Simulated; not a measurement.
## V_S-Al_Cd in CdS (F-43m), charge −1

How does the lattice of CdS (F-43m) respond to V_S-Al_Cd at charge −1, and which states lie at the filling edge? The model is a cell of 54 host atoms with 1 site emptied and Al put on another atom's site.

Method: plane-wave PAW DFT, r2SCAN; relaxation and single points of a defect supercell at fixed charge in a uniform background.

## 1. The starting structure

The cell holds 53 atoms: 26 Cd, 26 S and 1 Al. Its edges and angles: a = 12.471 Å, b = 12.471 Å, c = 12.471 Å, α = 60.0°, β = 60.0°, γ = 60.0°. It derives from CdS (space group F-43m). Nearest the centre at fractional (0.292, 0.625, 0.625): Al34 at 1.27 Å, Cd28 at 3.20 Å, Cd16 at 3.20 Å, Cd32 at 3.20 Å, S15 at 3.20 Å, S11 at 3.20 Å, S27 at 3.20 Å, S21 at 4.35 Å. The cell carries charge −1.

Known beforehand: the electronic dielectric constant, 6.49, and the static one, 10.34, computed on the host (DFPT, PBEsol, on the r2SCAN cell), and a cell off the functional's own equilibrium shifts the ionic part.

The cell's shortest repeat is 12.5 Å.

## 2. Relaxing the atoms, r2SCAN

Each atom starts 0.05 Å or so off its site in a random direction: a symmetric start keeps its symmetry, and would miss off-centre moves and Jahn–Teller distortions. Forces are taken at one point at (¼, ¼, ¼). The cell holds 1 electron more than the neutral one, with a uniform background that keeps it neutral on the whole.

qm1.relax/input.yaml reads:

```yaml
crystal:
  lattice:
    - [0.0, 8.81802968, 8.81802968]
    - [8.81802968, 0.0, 8.81802968]
    - [8.81802968, 8.81802968, 0.0]
  atoms:
    - { symbol: Cd, position: [0.0, 0.0, 0.0] }
    - { symbol: S, position: [0.25, 0.25, 0.25] }
    - { symbol: Cd, position: [0.0, 0.0, 0.33333333] }
    - { symbol: S, position: [0.25, 0.25, 0.58333333] }
    - { symbol: Cd, position: [0.0, 0.0, 0.66666667] }
    - { symbol: S, position: [0.25, 0.25, 0.91666667] }
    - { symbol: Cd, position: [0.0, 0.33333333, 0.0] }
    - { symbol: S, position: [0.25, 0.58333333, 0.25] }
    - { symbol: Cd, position: [0.0, 0.33333333, 0.33333333] }
    - { symbol: Cd, position: [0.0, 0.33333333, 0.66666667] }
    - { symbol: S, position: [0.25, 0.58333333, 0.91666667] }
    - { symbol: Cd, position: [0.0, 0.66666667, 0.0] }
    - { symbol: S, position: [0.25, 0.91666667, 0.25] }
    - { symbol: Cd, position: [0.0, 0.66666667, 0.33333333] }
    - { symbol: S, position: [0.25, 0.91666667, 0.58333333] }
    - { symbol: Cd, position: [0.0, 0.66666667, 0.66666667] }
    - { symbol: S, position: [0.25, 0.91666667, 0.91666667] }
    - { symbol: Cd, position: [0.33333333, 0.0, 0.0] }
    - { symbol: S, position: [0.58333333, 0.25, 0.25] }
    - { symbol: Cd, position: [0.33333333, 0.0, 0.33333333] }
    - { symbol: S, position: [0.58333333, 0.25, 0.58333333] }
    - { symbol: Cd, position: [0.33333333, 0.0, 0.66666667] }
    - { symbol: S, position: [0.58333333, 0.25, 0.91666667] }
    - { symbol: Cd, position: [0.33333333, 0.33333333, 0.0] }
    - { symbol: S, position: [0.58333333, 0.58333333, 0.25] }
    - { symbol: Cd, position: [0.33333333, 0.33333333, 0.33333333] }
    - { symbol: S, position: [0.58333333, 0.58333333, 0.58333333] }
    - { symbol: Cd, position: [0.33333333, 0.33333333, 0.66666667] }
    - { symbol: S, position: [0.58333333, 0.58333333, 0.91666667] }
    - { symbol: Cd, position: [0.33333333, 0.66666667, 0.0] }
    - { symbol: S, position: [0.58333333, 0.91666667, 0.25] }
    - { symbol: Cd, position: [0.33333333, 0.66666667, 0.33333333] }
    - { symbol: S, position: [0.58333333, 0.91666667, 0.58333333] }
    - { symbol: Al, position: [0.33333333, 0.66666667, 0.66666667] }
    - { symbol: S, position: [0.58333333, 0.91666667, 0.91666667] }
    - { symbol: Cd, position: [0.66666667, 0.0, 0.0] }
    - { symbol: S, position: [0.91666667, 0.25, 0.25] }
    - { symbol: Cd, position: [0.66666667, 0.0, 0.33333333] }
    - { symbol: S, position: [0.91666667, 0.25, 0.58333333] }
    - { symbol: Cd, position: [0.66666667, 0.0, 0.66666667] }
    - { symbol: S, position: [0.91666667, 0.25, 0.91666667] }
    - { symbol: Cd, position: [0.66666667, 0.33333333, 0.0] }
    - { symbol: S, position: [0.91666667, 0.58333333, 0.25] }
    - { symbol: Cd, position: [0.66666667, 0.33333333, 0.33333333] }
    - { symbol: S, position: [0.91666667, 0.58333333, 0.58333333] }
    - { symbol: Cd, position: [0.66666667, 0.33333333, 0.66666667] }
    - { symbol: S, position: [0.91666667, 0.58333333, 0.91666667] }
    - { symbol: Cd, position: [0.66666667, 0.66666667, 0.0] }
    - { symbol: S, position: [0.91666667, 0.91666667, 0.25] }
    - { symbol: Cd, position: [0.66666667, 0.66666667, 0.33333333] }
    - { symbol: S, position: [0.91666667, 0.91666667, 0.58333333] }
    - { symbol: Cd, position: [0.66666667, 0.66666667, 0.66666667] }
    - { symbol: S, position: [0.91666667, 0.91666667, 0.91666667] }
  host:
    repeats: [3, 3, 3]
    atoms:
      - { symbol: Cd, position: [0.0, 0.0, 0.0] }
      - { symbol: S, position: [0.75, 0.75, 0.75] }
total_charge: -1
basis:
  ecutwfc: 500
  xc_grid: 2
hamiltonian:
  xc: r2scan
  pseudopotentials: { kind: paw, paw: { folder: soft_1 } }
kpoints:
  mp_grid: { grid: [1, 1, 1], shift: [0.25, 0.25, 0.25] }
scf:
  occupations: { method: fixed }
  max_iter: 100
output:
  forces: true
  charged_corrections:
    epsilon: 6.49
    static_epsilon: 10.34
    defect_position: [0.291667, 0.625, 0.625]
relax:
  f_tol: 0.02
  max_steps: 80
  random_displacement: { amplitude: 0.05, seed: 8420 }
checkpoint:
  write: "../qm1.relax.run"
  compress: false
  write_wavefunctions: true
  write_every: 100000
```

The run is started by

```sh
> dft run input.yaml --threads 32 --pin off --max-ram 56524MiB --backend cuda --events-out ev --progress --plain --runs-dir out --max-vram 78GiB
```

Numbers of over 12 decimals in the logs are rounded to 6 here.

Output:

```text
[... repeated set-up lines and file paths are left out, and long positions are rounded to six places ...]
Engine: dft, aarch64-unknown-linux-gnu
Pseudopotentials: kind: paw
Pseudopotential: Cd, paw, valence charge 20, recommended cutoff 500 eV (meta_gga), soft_1/Cd.paw
Pseudopotential: S, paw, valence charge 6, recommended cutoff 500 eV (meta_gga), soft_1/S.paw
Pseudopotential: Al, paw, valence charge 3, recommended cutoff 500 eV (meta_gga), soft_1/Al.paw
Functional definition: r2SCAN
  parameter k0 = 0.174
  parameter k1 = 0.065
  parameter a1 = 4.9479
  exchange = r2scan_x(k0 = k0, k1 = k1, a1 = a1)
  correlation = r2scan_c
[...]
Crystal: 53 atoms, lattice volume = 1371.338 Å³
Basis set: ecut = 500 eV, 34717 PW (Γ), exchange–correlation on 192×192×192 points (8 copies of the dense FFT grid, shifted against one another)
Bands: 408, of which v1, the nominal top of the filled ones, is band 340 counted from 1 (339 counted from 0)
Symmetry: 1 space group operations
k-points: 1
Non-local potential: Cd, projectors of the file, l = 0: 3, l = 1: 2, l = 2: 2, l = 3: 1
Non-local potential: S, projectors of the file, l = 0: 2, l = 1: 2, l = 2: 1
Non-local potential: Al, projectors of the file, l = 0: 2, l = 1: 2, l = 2: 1
PAW form: soft (Blöchl's): semilocal exchange-correlation on the pseudo side does not see the compensation charge
PAW frozen core: Cd, regenerated for the run's functional (the file was generated under x = pbe(κ = 0.804, μ = 0.219515), c = pbe(β = 0.066725))
PAW frozen core: S, regenerated for the run's functional (the file was generated under x = pbe(κ = 0.804, μ = 0.219515), c = pbe(β = 0.066725))
PAW frozen core: Al, regenerated for the run's functional (the file was generated under x = pbe(κ = 0.804, μ = 0.219515), c = pbe(β = 0.066725))
PAW one-centre angular grid: Cd, 590 points (default); XC on 160 Gauss nodes
PAW one-centre angular grid: S, 302 points (default); XC on 160 Gauss nodes
PAW one-centre angular grid: Al, 302 points (default); XC on 160 Gauss nodes
Initial density: superposition of atomic densities (chi_scale 0.1, normalization cell, long waves kept (reshape's long-wave potential 0.13 eV rms))
Initial wavefunctions: pseudopotential atomic-orbital guess
[...]
Functional: x = r2scan, c = r2scan; τ floored in thin density (d = 2e-4 eV/Å³)
iter 1 solved again at ethr=1.42e-3 eV; its pass at ethr=3.10e-3 eV (dr2=9.63e0 eV) is discarded
SCF iter   1: F=—  HF=-239094.485221 eV  |F-HF|=—  |Δ(HF+E_count)|=         —  Δρ=2.79e-2  dr2=9.63e0  dr2_τ=4.95e-1  ethr=1.42e-3  ⟨swp⟩=1.0  Hψ=1631  notcnv=0  defer=64
preconditioner: auto → Resta (q_TF=auto, 2.427 Å⁻¹)  ε∞=4.3  [insulator: Δε(μ)=0.420 eV  Ē_g=11.988 eV  n_scr=330 (ndim 8)  ℏωp=21.8 eV  f_vac=0.076  ε∞_Penn≈4.3]
SCF iter   2: F=—  HF=-239094.601139 eV  |F-HF|=—  |Δ(HF+E_count)|=   1.16e-1  Δρ=1.53e-2  dr2=2.72e0  dr2_τ=1.87e-1  ethr=1.42e-3  ⟨swp⟩=3.0  Hψ=583  notcnv=0  defer=65
[...]
SCF iter   8: F=-239095.193411 eV  HF=-239095.193410 eV  |F-HF|=2.58e-7  |Δ(HF+E_count)|=   1.15e-5  Δρ=9.44e-6  dr2=2.38e-6  dr2_τ=7.16e-8  ethr=1.47e-9  ⟨swp⟩=5.0  Hψ=1326  notcnv=0
SCF 1 converged in 8 iterations: F = -239095.193411 eV  dr2 = 2.38e-6
  greatest PAW one-centre occupation: 1.002 electrons in one spin orbital (limit 2), on the Cd atom at site 15 (counted from 0), in its partial waves of l = 0
relax step   1: F+E_penalty+E_count = -239095.19341071 eV  Δ(F+E_penalty+E_count) = +0.000e0 eV  max|allowed force component| = 1.086e0 eV/Å  Δτ_max = 0.0000 Å  (8 SCF iters, dr2 threshold 1.00e-5 eV, accepted)
[... the SCF cycles and remarks between the steps are left out from here to the last step ...]
relax step   2: F+E_penalty+E_count = -239096.13128698 eV  Δ(F+E_penalty+E_count) = -9.379e-1 eV  max|allowed force component| = 4.112e-1 eV/Å  Δτ_max = 0.1902 Å  (6 SCF iters, dr2 threshold 7.38e-5 eV, accepted)
relax step   3: F+E_penalty+E_count = -239096.49248014 eV  Δ(F+E_penalty+E_count) = -3.612e-1 eV  max|allowed force component| = 2.835e-1 eV/Å  Δτ_max = 0.1957 Å  (7 SCF iters, dr2 threshold 1.06e-5 eV, accepted)
relax step   6: F+E_penalty+E_count = -239096.70388576 eV  Δ(F+E_penalty+E_count) = -3.400e-2 eV  max|allowed force component| = 5.628e-2 eV/Å  Δτ_max = 0.0966 Å  (6 SCF iters, dr2 threshold 1.96e-5 eV, accepted)
relax step   9: F+E_penalty+E_count = -239096.71838782 eV  Δ(F+E_penalty+E_count) = -1.047e-2 eV  max|allowed force component| = 1.107e-1 eV/Å  Δτ_max = 0.1963 Å  (8 SCF iters, dr2 threshold 4.11e-7 eV, accepted)
relax step  12: F+E_penalty+E_count = -239096.92563516 eV  Δ(F+E_penalty+E_count) = -5.959e-2 eV  max|allowed force component| = 2.749e-1 eV/Å  Δτ_max = 0.1945 Å  (5 SCF iters, dr2 threshold 4.57e-5 eV, accepted)
relax step  15: F+E_penalty+E_count = -239097.02471632 eV  Δ(F+E_penalty+E_count) = -6.602e-3 eV  max|allowed force component| = 8.851e-2 eV/Å  Δτ_max = 0.0643 Å  (7 SCF iters, dr2 threshold 6.63e-7 eV, accepted)
[...]
SCF 17 converged in 6 iterations: F = -239097.028344 eV  dr2 = 4.36e-8
[...]
relax step  18: F+E_penalty+E_count = -239097.02824242 eV  Δ(F+E_penalty+E_count) = +1.013e-4 eV  max|allowed force component| = 2.492e-2 eV/Å  Δτ_max = 0.0079 Å  (6 SCF iters, rejected (line search))
[...]
SCF 20 converged in 2 iterations: F = -239097.028594 eV  dr2 = 5.02e-9
[...]
--- Relaxed structure (19 steps of the walk, 18 accepted, 0 SCFs on fresh bases) ---
  F+E_penalty+E_count = -239097.02859425 eV   max|allowed force component| = 3.359e-3 eV/Å
  atoms:
    - { symbol: Cd, position: [0.000909, -0.000217, 0.000458] }
    - { symbol: S, position: [0.249957, 0.254968, 0.237337] }
    [... 3 atoms left out ...]
    - { symbol: S, position: [0.247041, 0.247914, 0.911765] }
    [... 4 atoms left out ...]
    - { symbol: S, position: [0.264179, 0.597792, 0.869751] }
    [... 1 atom left out ...]
    - { symbol: S, position: [0.250126, 0.900960, 0.265995] }
    [... 1 atom left out ...]
    - { symbol: S, position: [0.261623, 0.912584, 0.588647] }
    - { symbol: Cd, position: [0.050776, 0.617184, 0.654149] }
    [... 10 atoms left out ...]
    - { symbol: S, position: [0.578984, 0.595228, 0.588645] }
    - { symbol: Cd, position: [0.283512, 0.384400, 0.654181] }
    [... 3 atoms left out ...]
    - { symbol: Cd, position: [0.327858, 0.661400, 0.449097] }
    [... 1 atom left out ...]
    - { symbol: Al, position: [0.351600, 0.685198, 0.636480] }
    [... 12 atoms left out ...]
    - { symbol: S, position: [0.914298, 0.580673, 0.911746] }
    [... 6 atoms left out ...]
```

It took 16 s on 1 × NVIDIA GB200 with 32 threads of Arm Neoverse V2, shared host; peak memory 2.2 GiB; 55 s of CPU time.

The steps of the relaxation:

```tsv
step	energy less that of the first step (eV)	largest force component (eV/Å)
1	0.0000	1.0863
2	-0.9379	0.4112
3	-1.2991	0.2835
4	-1.4641	0.1485
5	-1.4765	0.2673
6	-1.5105	0.0563
7	-1.5139	0.0291
8	-1.5145	0.0393
9	-1.5250	0.1107
10	-1.5787	0.1998
11	-1.6726	0.2138
12	-1.7322	0.2749
13	-1.7926	0.2694
14	-1.8247	0.0833
15	-1.8313	0.0885
16	-1.8348	0.0309
17	-1.8349	0.0291
18	-1.8348	0.0249
19	-1.8352	0.0034
```

Relaxation step 18 was tried and not accepted.

The atoms that moved most (Å, from the sites as typed, ahead of the random displacement, the mean shift of all atoms taken out):

```tsv
atom	dx	dy	dz	length
Cd32	0.973	0.974	-0.091	1.380
Cd28	0.339	-0.548	0.014	0.645
Cd16	-0.548	0.339	0.015	0.644
S11	-0.287	-0.287	0.256	0.480
Al34	-0.104	-0.104	0.328	0.359
S21	0.172	-0.147	-0.143	0.268
S51	-0.147	0.172	-0.143	0.267
S13	0.002	0.144	-0.134	0.196
```

The largest force component ends at 0.0034 eV/Å, within the tolerance of 0.02 eV/Å. The energy fell by 1.84 eV, counted from the randomly displaced start.

Neighbours of the ideal centre at the end:

```tsv
atom	distance (Å)
Al34	1.385
Cd32	1.855
S11	2.754
Cd28	2.885
Cd16	2.886
S27	3.224
S15	3.226
S21	4.155
S25	4.156
S13	4.157
S51	4.158
Cd24	4.179
Cd12	4.181
```

## 3. Levels and charges at this geometry

The relaxed structure is kept and the sampling changed to a 2×2×2 shifted mesh. This run also reports how far each state near the gap is spread.

The sampling is now a 2×2×2 shifted mesh.

qm1.point/input.yaml reads:

```yaml
crystal:
  checkpoint: "../qm1.relax.run"
  host: checkpoint
total_charge: -1
basis:
  ecutwfc: 500
  xc_grid: 2
hamiltonian:
  xc: r2scan
  pseudopotentials: { kind: paw, paw: { folder: soft_1 } }
kpoints:
  mp_grid: { grid: [2, 2, 2], shift: [0.5, 0.5, 0.5] }
scf:
  occupations: { method: fermi_dirac, width: 0.01 }
  max_iter: 100
output:
  forces: true
  eigenvalues: true
  charged_corrections:
    epsilon: 6.49
    static_epsilon: 10.34
    defect_position: [0.291667, 0.625, 0.625]
  eigenstates: { localisation: true }
  populations: true
  band_densities: [{ bands: [v1, v1] }, { bands: [c1, c1] }]
  write_density: true
  write_potential: true
  volumetric_format: npy
  elf: true
checkpoint:
  read: "../qm1.relax.run"
  write: "../qm1.point.run"
  compress: false
  write_wavefunctions: false
  write_every: 100000
```

Output:

```text
crystal.checkpoint: the structure is that of <dir>, a `relax` run, at its step 19: its result, under r2scan at a charge of -1 e; 53 atoms read, 0 with a starting moment; crystal.structure_sha256 for t [...]
[...]
Crystal: 53 atoms, lattice volume = 1371.338 Å³
Basis set: ecut = 500 eV, 34717 PW (Γ), exchange–correlation on 192×192×192 points (8 copies of the dense FFT grid, shifted against one another)
Bands: 408, of which v1, the nominal top of the filled ones, is band 340 counted from 1 (339 counted from 0)
[...]
SCF iter   2: F=—  HF=-239098.392456 eV  |F-HF|=—  |Δ(HF+E_count)|=   1.94e-2  Δρ=7.52e-4  dr2=1.34e-2  dr2_τ=2.36e-4  ethr=8.87e-6  ⟨swp⟩=3.8  Hψ=2148  notcnv=0  defer=131
[...]
SCF iter   4: F=—  HF=-239098.391273 eV  |F-HF|=—  |Δ(HF+E_count)|=   5.92e-3  Δρ=4.23e-5  dr2=4.04e-5  dr2_τ=3.62e-6  ethr=8.73e-8  ⟨swp⟩=2.0  Hψ=2446  notcnv=0  defer=182
SCF iter   5: F=—  HF=-239098.408186 eV  |F-HF|=—  |Δ(HF+E_count)|=   1.69e-2  Δρ=1.86e-5  dr2=4.83e-6  dr2_τ=1.46e-7  ethr=5.94e-9  ⟨swp⟩=2.5  Hψ=2428  notcnv=0  defer=182
[...]
SCF 1 converged in 7 iterations: F = -239098.408188 eV  dr2 = 5.37e-8
[...]
SCF converged after 7 iterations
[...]
--- Löwdin populations: 53 sites ---
[...]
spilling = 0.007505 (of n_electrons = 680.000000)
--- Band densities, each state counted as filled ---
[...]
```

The job ended after 5.6 s (1 × NVIDIA GB200 with 32 threads; peak memory 2.8 GiB).

Reading the cycles: dr2 is the Hartree energy of the density residual (eV), the measure of convergence; HF is the Harris–Foulkes estimate of the energy, which meets the free energy F at convergence.

Under r2SCAN at a 2×2×2 shifted mesh the largest force component on this structure is 0.14 eV/Å, so it isn't at rest in these settings.

From eigenstates.tsv, first k-point; energies on the run's zero. The participation number counts the atoms that a state is spread over, of 53; bands count from 0.

```tsv
spin	band	energy (eV)	occupation	participation	largest share on	share
both	334	5.629	2.00	24.1	S25	0.09
both	335	5.633	2.00	24.5	S8	0.10
both	336	5.758	2.00	13.4	S8	0.23
both	337	5.912	2.00	26.6	S8	0.07
both	338	5.923	2.00	24.4	S8	0.09
both	339	7.337	2.00	10.7	Al34	0.18
both	340	8.169	0.00	49.0	Cd12	0.03
both	341	9.077	0.00	39.7	Al34	0.06
both	342	9.206	0.00	16.5	Cd16	0.14
both	343	9.287	0.00	40.3	Cd30	0.06
both	344	9.459	0.00	37.7	Cd5	0.06
```

Under r2SCAN at the first k-point of a 2×2×2 shifted mesh, the highest filled state is spread over 11 of 53 atoms, and the lowest empty one, 0.83 eV above it, is spread over 49 of 53 atoms.

From the caveats of place-levels on the r2SCAN run of this state at a 2×2×2 shifted mesh, each cut to its opening words:

- charge −1: the far atoms show a dipole or second moment of the defect's charge, for which the correction takes or leaves out 0.103 eV: further moments aren't read, and [...]
- charge −1: its sublattices stand up to 0.0131 Å off the host's, which by the two runs' forces adds about -0.02 eV to its energy against the host's, and moves the band [...]
- charge −1: its displacements don't fall off away from the defect: farther atoms stand 0.087 Å off the host's places

## 4. What came out

```
charge                                                                 : −1
total moment                                                           : none, the run has no spin polarisation
energy gained in the first finished relaxation of this state as set up : 1.84 eV, from the randomly displaced start
largest displacement from the ideal sites                              : 1.38 Å
atoms nearest to the centre                                            : Al 1.39, Cd 1.85, S 2.75, Cd 2.88, Cd 2.89, S 3.22, S 3.23 Å
highest filled state at the first k-point                              : spread over 11 of 53 atoms
lowest empty state at the first k-point                                : 0.83 eV above it, spread over 49 of 53 atoms
```

At charge −1 the cell relaxes by 1.84 eV from its start (a figure that depends in part on that start) in its first finished relaxation; after the last one (r2SCAN) atoms stand up to 1.38 Å from the ideal sites; at the first k-point the highest filled state is spread over 11 of 53 atoms and the lowest empty one lies 0.83 eV above it. place-levels (r2SCAN) holds charge −1 at 0 μB (lowest) and 2 μB (0.65 eV over the lowest), and puts (0/−1) at 1.72 eV (no change of the lowest state) above the valence top, with a gap of 1.54 eV. The energy fell by 1.835 eV from the randomly displaced start; against the sites as typed, Cd32 ends farthest off, by 1.38 Å, once the mean shift is taken out. Atoms in the farther half of the cell moved by 0.11 Å (median): the host may distort by itself, the coarse k-points may move its atoms, or the cell is too small for the defect's strain, so these moves and energies may not be those of an isolated defect. Against a neutral run at the same places, place-levels reads the difference in charge as narrow (1.24 Å where it is widest against the cell, wide from 1.76 Å); the carrier so read can be that of either run. What this leaves open: r2SCAN makes the gap too small and tends to spread out bound carriers; spin–orbit coupling, which can matter with heavy atoms, is left out; force components of up to 0.14 eV/Å remain in a run at the final settings.

[Logs are printed without paths, hosts, clocks, repeated set-up lines and the standing remarks that a program may print on its own settings, such as how far it seeks lower states.]

[Hosts, paths, dates, database ids (printed as entryN), source tags and the programs' standing remarks are cut or masked in the printed files.]

[A defect's name tells the site on which it was built; relaxed atoms can leave that site.]

[For some hosts the program warned that the k-mesh of the response run may be too coarse for force constants and the static dielectric constant; such warnings are not shown here.]
